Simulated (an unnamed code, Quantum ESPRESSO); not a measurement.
## Ho: heat capacity C_V against temperature, fitted and tested on a withheld row

System: Ho, 2 Ho in the cell, space group P6_3/mmc. Cell as run: a = 3.565, b = 3.565, c = 5.565 Å, angles 90.0, 90.0, 120.0°, 2 atoms.

Method: DFT PBE, scalar-relativistic, plane waves, PseudoDojo norm-conserving, 4f in core pseudopotentials (Quantum ESPRESSO 7.5). Settings shared by all rows: cutoff 42 Ry, 12×12×8 k-mesh, Marzari-Vanderbilt occupations, smearing width 0.02 Ry, 3×3×2 q-mesh, acoustic sum rule “crystal”, DOS mesh 15×15×8. The files freeze the 4f shell of Ho into the core, so its moment is left out. λ is 0.67 by Gaussian broadening on the dense mesh and 0.70 by the unnamed code's sums without a broadening; neither is converged in the meshes. These are harmonic frequencies at zero temperature: anharmonic shifts and linewidths and thermal expansion are left out. Spin-orbit coupling is left out, which can matter for the heavy elements here. The 4f electrons are frozen in the core as for a trivalent ion, so their moments and any magnetic order are left out. The relaxation ran at 42 Ry, under the 50 Ry recommended for these files; the stress of so short a basis can leave the cell about one per cent too small. The cutoff lies under the value recommended for these files.

Harmonic thermodynamic functions per atom, summed over the density of states scaled to three modes an atom; melting is ignored.

The table, with one value held back:

```
temperature (K)  heat capacity C_V (J/mol-atom/K)
              0                              0.00
             50                             16.43
            100                             22.29
            200                             24.24
            300                                 ?
            400                             24.76
            500                             24.83
            600                             24.86
            700                             24.88
            800                             24.90
            900                             24.91
           1000                             24.92
```

Fit the rows given and predict the heat capacity C_V at temperature = 300 K.

**Law.** At high temperature the harmonic heat capacity approaches 3R as C_V = 3R (1 − Θ²/20T² + b/T⁴), a parabola in 1/T², with Θ the second-moment Debye temperature. Only rows above 0.85 × 3R are used. In symbols, C_V = c0 + c1 w + c2 w², w = 10⁴/T², with heat capacity C_V in J/mol-atom/K.

**Fit.** Least squares on 9 rows gives c0 = 24.9431, c1 = -2.8736 and c2 = 0.22054.

```
temperature (K)         w  computed     fit  computed − fit
            100         1     22.29  22.290           0.000
            200      0.25     24.24  24.238           0.002
            400    0.0625     24.76  24.764          -0.004
            500      0.04     24.83  24.829           0.001
            600  0.027778     24.86  24.863          -0.003
            700  0.020408     24.88  24.885          -0.005
            800  0.015625     24.90  24.898           0.002
            900  0.012346     24.91  24.908           0.002
           1000      0.01     24.92  24.914           0.006
```

The intercept, 24.94, stands against 3R = 24.94 J/(mol K). From the linear term, Θ = √(−20 × 10⁴ c1 / c0) = 152 K.

**Prediction.** At temperature = 300 K, w = 0.11111, so the law predicts 24.627 J/mol-atom/K. The computed value is 24.62 J/mol-atom/K, within one unit of its last digit of the prediction. The row lies between fitted rows, so this is an interpolation. The miss is of the size of the rounding of the printed values.

Measured cost of this study's runs, whether or not they are used above (PBE, Ho, 2 atoms, k-mesh 12×12×8, cutoff 42 Ry, q-mesh 3×3×2), on shared hosts:

| program | run | hardware | wall time |
| --- | --- | --- | --- |
| Quantum ESPRESSO's ph.x | phonons by linear response | 8 MPI ranks of Intel Xeon at 2.70GHz | 31 min |
| Quantum ESPRESSO's matdyn.x | phonon density of states, Eliashberg function | 1 thread of Intel Xeon at 2.70GHz | 15 s |

Each time is that of one step. Some steps read the files of earlier runs, which need not all be listed here.

[Host names and launcher messages were left out of these logs when they were recorded.]

[Logs are printed without paths, hosts, clocks, repeated set-up lines and the standing remarks that a program may print on its own settings, such as how far it seeks lower states.]

[Hosts, paths, dates, database ids (printed as entryN), source tags and the programs' standing remarks are cut or masked in the printed files.]
